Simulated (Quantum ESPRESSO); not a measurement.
# TiSe2 (P-3m1): a volume series of phonon spectra

Wanted: mode Grüneisen parameters of TiSe2 and a free-energy fit over volumes.

Main program and level: Quantum ESPRESSO 7.5; DFT PBE, scalar-relativistic, plane waves, GBRV ultrasoft pseudopotentials.

**What experiment says.**

“Chiral charge-density wave in TiSe2 due to photo-induced structural distortions” (2020, arxiv:2010.00766) quotes from earlier work for TiSe2, 1T, normal (high-temperature) phase (bulk normal phase, quoted from an earlier experiment): lattice constant a (a of the undistorted hexagonal cell) 3.527 Å [literature value used as calculation input; measurement temperature not stated]; lattice constant c (c of the undistorted hexagonal cell) 5.994 Å [literature value used as calculation input; measurement temperature not stated].

## Step 1: Set-up

It takes space group P-3m1 (No. 164, trigonal). Conventional cell: a = 3.536 Å, b = 3.536 Å, c = 6.004 Å, α = 90.00°, β = 90.00°, γ = 120.00°. Nearest to Ti lie 6 Se at 2.55 Å. Nearest to Se lie 3 Ti at 2.55 Å. Farther neighbours and most contacts between anions are not listed.

## Step 2: Probe on a coarse mesh

A cheap single point shows whether the cell is a metal or an insulator and how far it is from rest; that sets the k-mesh and the occupations of what follows.

Input file probe.in:

```
 &control
    calculation='scf',
    prefix='x',
    outdir='./tmp',
    pseudo_dir='./pseudo',
    tprnfor=.true.,
    tstress=.true.,
    verbosity='high',
 /
 &system
    ibrav=0,
    nat=3,
    ntyp=2,
    ecutwfc=40.0,
    ecutrho=240.0,
    occupations='smearing',
    smearing='gaussian',
    degauss=0.01,
 /
 &electrons
    conv_thr=1.0d-07,
    mixing_beta=0.7,
    electron_maxstep=100,
 /
ATOMIC_SPECIES
 Ti     47.8670  Ti.upf
 Se     78.9710  Se.upf
CELL_PARAMETERS angstrom
     3.536000000    0.000000000    0.000000000
    -1.768000000    3.062265828    0.000000000
     0.000000000    0.000000000    6.004000000
ATOMIC_POSITIONS crystal
 Ti     0.000000000   0.000000000   0.000000000
 Se     0.333333333   0.666666667   0.255200000
 Se     0.666666667   0.333333333   0.744800000
K_POINTS automatic
 6 6 4 0 0 0
```

Run with:

```sh
$ OMP_NUM_THREADS=1 mpirun -n 8 pw.x -nk 8 -in probe.in > probe.out
```

Output:

```text
Program PWSCF v.7.5

     This program is part of the open-source Quantum ESPRESSO suite
     for quantum simulation of materials; please cite
         "P. Giannozzi et al., J. Phys.:Condens. Matter 21 395502 (2009);
         "P. Giannozzi et al., J. Phys.:Condens. Matter 29 465901 (2017);
         "P. Giannozzi et al., J. Chem. Phys. 152 154105 (2020);
     in publications or presentations arising from this work. More details at

     Message from routine setup:
     using ibrav=0 with symmetry is DISCOURAGED, use correct ibrav instead

     G-vector sticks info
     --------------------
     sticks:   dense  smooth     PW     G-vecs:    dense   smooth      PW
     Sum         745     499    151                27631    15087    2587

     Using Slab Decomposition

     bravais-lattice index     =            0
     lattice parameter (alat)  =       6.6821  a.u.
     unit-cell volume          =     438.7250 (a.u.)^3
     number of atoms/cell      =            3
     number of atomic types    =            2
     number of electrons       =        24.00
     number of Kohn-Sham states=           16
     kinetic-energy cutoff     =      40.0000  Ry
     charge density cutoff     =     240.0000  Ry
     scf convergence threshold =      1.0E-07
     mixing beta               =       0.7000
     number of iterations used =            8  plain     mixing
     Exchange-correlation= SLA  PW   PBE  PBE
                           (   1   4   3   4   0   0   0)

     celldm(1)=   6.682072  celldm(2)=   0.000000  celldm(3)=   0.000000
     celldm(4)=   0.000000  celldm(5)=   0.000000  celldm(6)=   0.000000

     crystal axes: (cart. coord. in units of alat)
               a(1) = (   1.000000   0.000000   0.000000 )
               a(2) = (  -0.500000   0.866025   0.000000 )
               a(3) = (   0.000000   0.000000   1.697964 )

     reciprocal axes: (cart. coord. in units 2 pi/alat)
               b(1) = (  1.000000  0.577350 -0.000000 )
               b(2) = (  0.000000  1.154701  0.000000 )
               b(3) = (  0.000000 -0.000000  0.588941 )

     PseudoPot. # 1 for Ti read from file:
     ./pseudo/Ti.upf
     Pseudo is Ultrasoft + core correction, Zval = 12.0
     Using radial grid of  851 points,  6 beta functions with:
                l(1) =   0
                l(2) =   0
                l(3) =   1
                l(4) =   1
                l(5) =   2
                l(6) =   2
     Q(r) pseudized with  6 coefficients,  rinner =    1.000   1.000   1.000
                                                       1.000   1.000

     PseudoPot. # 2 for Se read from file:
     ./pseudo/Se.upf
     Pseudo is Ultrasoft + core correction, Zval =  6.0
     Using radial grid of  877 points,  6 beta functions with:
                l(1) =   0
                l(2) =   0
                l(3) =   1
                l(4) =   1
                l(5) =   2
                l(6) =   2
     Q(r) pseudized with  8 coefficients,  rinner =    1.300   1.300   1.300
                                                       1.300   1.300

     atomic species   valence    mass     pseudopotential
     Ti               12.00    47.86700     Ti( 1.00)
     Se                6.00    78.97100     Se( 1.00)

     12 Sym. Ops., with inversion, found

                                    s                        frac. trans.

      isym =  1     identity

 cryst.   s( 1) = (     1          0          0      )
                  (     0          1          0      )
                  (     0          0          1      )

 cart.    s( 1) = (  1.0000000  0.0000000  0.0000000 )
                  (  0.0000000  1.0000000  0.0000000 )
                  (  0.0000000  0.0000000  1.0000000 )

      isym =  2     180 deg rotation - cart. axis [1,0,0]

 cryst.   s( 2) = (     1          0          0      )
                  (    -1         -1          0      )
                  (     0          0         -1      )

 cart.    s( 2) = (  1.0000000  0.0000000  0.0000000 )
                  (  0.0000000 -1.0000000  0.0000000 )
                  (  0.0000000  0.0000000 -1.0000000 )

      isym =  3     120 deg rotation - cryst. axis [0,0,1]

 cryst.   s( 3) = (     0          1          0      )
                  (    -1         -1          0      )
                  (     0          0          1      )

 cart.    s( 3) = ( -0.5000000 -0.8660254  0.0000000 )
                  (  0.8660254 -0.5000000  0.0000000 )
                  (  0.0000000  0.0000000  1.0000000 )

      isym =  4     120 deg rotation - cryst. axis [0,0,-1]

 cryst.   s( 4) = (    -1         -1          0      )
                  (     1          0          0      )
                  (     0          0          1      )

 cart.    s( 4) = ( -0.5000000  0.8660254  0.0000000 )
                  ( -0.8660254 -0.5000000  0.0000000 )
                  (  0.0000000  0.0000000  1.0000000 )

      isym =  5     180 deg rotation - cryst. axis [0,1,0]

 cryst.   s( 5) = (    -1         -1          0      )
[...]
cart.    s( 5) = ( -0.5000000 -0.8660254  0.0000000 )
[...]
isym =  6     180 deg rotation - cryst. axis [1,1,0]

 cryst.   s( 6) = (     0          1          0      )
[...]
cart.    s( 6) = ( -0.5000000  0.8660254  0.0000000 )
[...]
isym =  7     inversion

 cryst.   s( 7) = (    -1          0          0      )
[...]
cart.    s( 7) = ( -1.0000000  0.0000000  0.0000000 )
[...]
isym =  8     inv. 180 deg rotation - cart. axis [1,0,0]

 cryst.   s( 8) = (    -1          0          0      )
[...]
cart.    s( 8) = ( -1.0000000  0.0000000  0.0000000 )
[...]
isym =  9     inv. 120 deg rotation - cryst. axis [0,0,1]

 cryst.   s( 9) = (     0         -1          0      )
[...]
cart.    s( 9) = (  0.5000000  0.8660254  0.0000000 )
[...]
isym = 10     inv. 120 deg rotation - cryst. axis [0,0,-1]

 cryst.   s(10) = (     1          1          0      )
[...]
cart.    s(10) = (  0.5000000 -0.8660254  0.0000000 )
[...]
isym = 11     inv. 180 deg rotation - cryst. axis [0,1,0]

 cryst.   s(11) = (     1          1          0      )
                  (     0         -1          0      )
                  (     0          0          1      )

 cart.    s(11) = (  0.5000000  0.8660254  0.0000000 )
                  (  0.8660254 -0.5000000  0.0000000 )
                  (  0.0000000  0.0000000  1.0000000 )

[...]
occupation numbers
[...]
k = 0.0000-0.5774 0.0000 (  1890 PWs)   bands (ev):

[...]
occupation numbers
[...]
k = 0.0000-0.5774 0.1472 (  1874 PWs)   bands (ev):

[...]
occupation numbers
[...]
k = 0.0000-0.5774-0.2945 (  1884 PWs)   bands (ev):

[...]
occupation numbers
[...]
k = 0.1667 0.2887 0.0000 (  1867 PWs)   bands (ev):

[...]
occupation numbers
[...]
k = 0.1667 0.2887 0.1472 (  1878 PWs)   bands (ev):

[...]
occupation numbers
[...]
k = 0.1667 0.2887-0.2945 (  1876 PWs)   bands (ev):

[...]
occupation numbers
[...]
k = 0.1667 0.4811 0.0000 (  1871 PWs)   bands (ev):

[...]
occupation numbers
[...]
k = 0.1667 0.4811 0.1472 (  1873 PWs)   bands (ev):

[...]
occupation numbers
[...]
k = 0.1667 0.4811-0.2945 (  1872 PWs)   bands (ev):

[...]
occupation numbers
[...]
k = 0.3333 0.5774 0.0000 (  1875 PWs)   bands (ev):

[...]
occupation numbers
[...]
k = 0.3333 0.5774 0.1472 (  1851 PWs)   bands (ev):

[...]
occupation numbers
[...]
k = 0.3333 0.5774-0.2945 (  1878 PWs)   bands (ev):

[...]
occupation numbers
[...]
k = 0.0000 0.1925-0.1472 (  1877 PWs)   bands (ev):

[...]
occupation numbers
[...]
k = 0.0000 0.3849-0.1472 (  1873 PWs)   bands (ev):

   -49.6753 -25.9638 -25.9124 -25.8968  -4.9232  -4.5251   3.5378   4.0484
     5.0261   5.6943   5.9286   6.6500   8.1484   9.3115   9.3969  11.3154

     occupation numbers
     1.0000   1.0000   1.0000   1.0000   1.0000   1.0000   1.0000   1.0000
     1.0000   1.0000   1.0000   1.0000   0.0078   0.0000   0.0000   0.0000

          k =-0.1667 0.4811-0.1472 (  1873 PWs)   bands (ev):

   -49.6734 -25.9742 -25.9290 -25.8920  -4.5088  -4.3898   3.2151   3.7834
     5.0929   5.2909   5.5426   5.9122   8.7530   9.1805   9.5012  10.6775

     occupation numbers
     1.0000   1.0000   1.0000   1.0000   1.0000   1.0000   1.0000   1.0000
     1.0000   1.0000   1.0000   1.0000   0.0000   0.0000   0.0000   0.0000

     the Fermi energy is     7.9159 ev

!    total energy              =    -206.70066614 Ry
     estimated scf accuracy    <       0.00000004 Ry
     smearing contrib. (-TS)   =      -0.00083480 Ry
     internal energy E=F+TS    =    -206.69983133 Ry

     The total energy is F=E-TS. E is the sum of the following terms:
     one-electron contribution =     -77.95890949 Ry
     hartree contribution      =      47.26017271 Ry
     xc contribution           =     -77.48036493 Ry
     ewald contribution        =     -98.52072962 Ry

     convergence has been achieved in   8 iterations

     negative rho (up, down):  1.062E-03 0.000E+00

     Forces acting on atoms (cartesian axes, Ry/au):

     atom    1 type  1   force =     0.00000000    0.00000000    0.00000000
     atom    2 type  2   force =     0.00000000    0.00000000    0.00410463
     atom    3 type  2   force =     0.00000000    0.00000000   -0.00410463
     The non-local contrib.  to forces
     atom    1 type  1   force =     0.00000000    0.00000000    0.00000000
     atom    2 type  2   force =     0.00000000   -0.00000000   -0.18773198
     atom    3 type  2   force =     0.00000000    0.00000000    0.18773198
     The ionic contribution  to forces
     atom    1 type  1   force =     0.00000000   -0.00000000   -0.00000000
     atom    2 type  2   force =     0.00000000   -0.00000000    8.66476991
     atom    3 type  2   force =    -0.00000000    0.00000000   -8.66476991
     The local contribution  to forces
     atom    1 type  1   force =    -0.00000000    0.00000000    0.00000000
     atom    2 type  2   force =     0.00000001   -0.00000000   -8.49082684
     atom    3 type  2   force =    -0.00000001    0.00000000    8.49082684
     The core correction contribution to forces
     atom    1 type  1   force =     0.00000000    0.00000000    0.00000000
     atom    2 type  2   force =    -0.00000000    0.00000000    0.01801481
     atom    3 type  2   force =     0.00000000   -0.00000000   -0.01801481
     The Hubbard contrib.    to forces
     atom    1 type  1   force =     0.00000000    0.00000000    0.00000000
     atom    2 type  2   force =     0.00000000    0.00000000    0.00000000
     atom    3 type  2   force =     0.00000000    0.00000000    0.00000000
     The SCF correction term to forces
     atom    1 type  1   force =     0.00000000    0.00000000   -0.00000000
     atom    2 type  2   force =    -0.00000000    0.00000000   -0.00012127
     atom    3 type  2   force =     0.00000000   -0.00000000    0.00012127

     Total force =     0.005805     Total SCF correction =     0.000172

     Computing stress (Cartesian axis) and pressure

     negative rho (up, down):  1.062E-03 0.000E+00
          total   stress  (Ry/bohr**3)                   (kbar)     P=       13.63
   0.00005054   0.00000000   0.00000000            7.43        0.00        0.00
   0.00000000   0.00005054   0.00000000            0.00        7.43        0.00
   0.00000000   0.00000000   0.00017693            0.00        0.00       26.03

     kinetic stress (kbar)   8402.38     -0.00     -0.00
                                0.00   8402.38     -0.00
                               -0.00     -0.00   8471.86

     local   stress (kbar) -13315.38      0.00     -0.00
                                0.00 -13315.38      0.00
                               -0.00      0.00  10353.21

     nonloc. stress (kbar)   5951.99     -0.00      0.00
                               -0.00   5951.99     -0.00
                                0.00     -0.00   5975.45

     hartree stress (kbar)   8855.34      0.00      0.00
                                0.00   8855.34     -0.00
                                0.00     -0.00  -1864.28

     exc-cor stress (kbar)  14853.97     -0.00      0.00
                               -0.00  14853.97     -0.00
                                0.00     -0.00  14854.51

     corecor stress (kbar) -18069.65      0.00     -0.00
                                0.00 -18069.65      0.00
                               -0.00      0.00 -18073.03

     ewald   stress (kbar)  -6671.22     -0.00      0.00
                               -0.00  -6671.22     -0.00
                                0.00     -0.00 -19691.69

     hubbard stress (kbar)      0.00      0.00      0.00
                                0.00      0.00      0.00
                                0.00      0.00      0.00

     DFT-D   stress (kbar)      0.00      0.00      0.00
[...]
XDM     stress (kbar)      0.00      0.00      0.00
[...]
dft-nl  stress (kbar)      0.00      0.00      0.00
                                0.00      0.00      0.00
                                0.00      0.00      0.00

     TS-vdW  stress (kbar)      0.00      0.00      0.00
                                0.00      0.00      0.00
                                0.00      0.00      0.00

     MDB     stress (kbar)      0.00      0.00      0.00
                                0.00      0.00      0.00
                                0.00      0.00      0.00

     3D-RISM stress (kbar)      0.00      0.00      0.00
                                0.00      0.00      0.00
                                0.00      0.00      0.00

     Writing all to output data dir ./tmp/x.save/ :
     XML data file, charge density, pseudopotentials, collected wavefunctions

   JOB DONE.
```

It took 3.3 s on 8 MPI ranks of Arm Neoverse V1, shared host.

Numbers from this step:

```
volume per atom   : 21.67 Å³
pressure          : 1.363 GPa
gap on the k-mesh : 0 eV
```

Force by atom:

```csv
atom,x (eV/Å),y (eV/Å),z (eV/Å),size
Ti1,0.000,0.000,0.000,0.000
Se2,0.000,0.000,0.106,0.106
Se3,0.000,0.000,-0.106,0.106
```

The start is under 1.4 GPa at this level and looks like a metal on this mesh.

[end of part 1 of 7]

[Logs are printed without paths, hosts, clocks, repeated set-up lines and the standing remarks that a program may print on its own settings, such as how far it seeks lower states.]

[Hosts, paths, dates, database ids (printed as entryN), source tags and the programs' standing remarks are cut or masked in the printed files.]

[A step with changed settings may run another functional than the one named; its input shows which.]

[Of the runs on displaced cells, only some may be shown.]
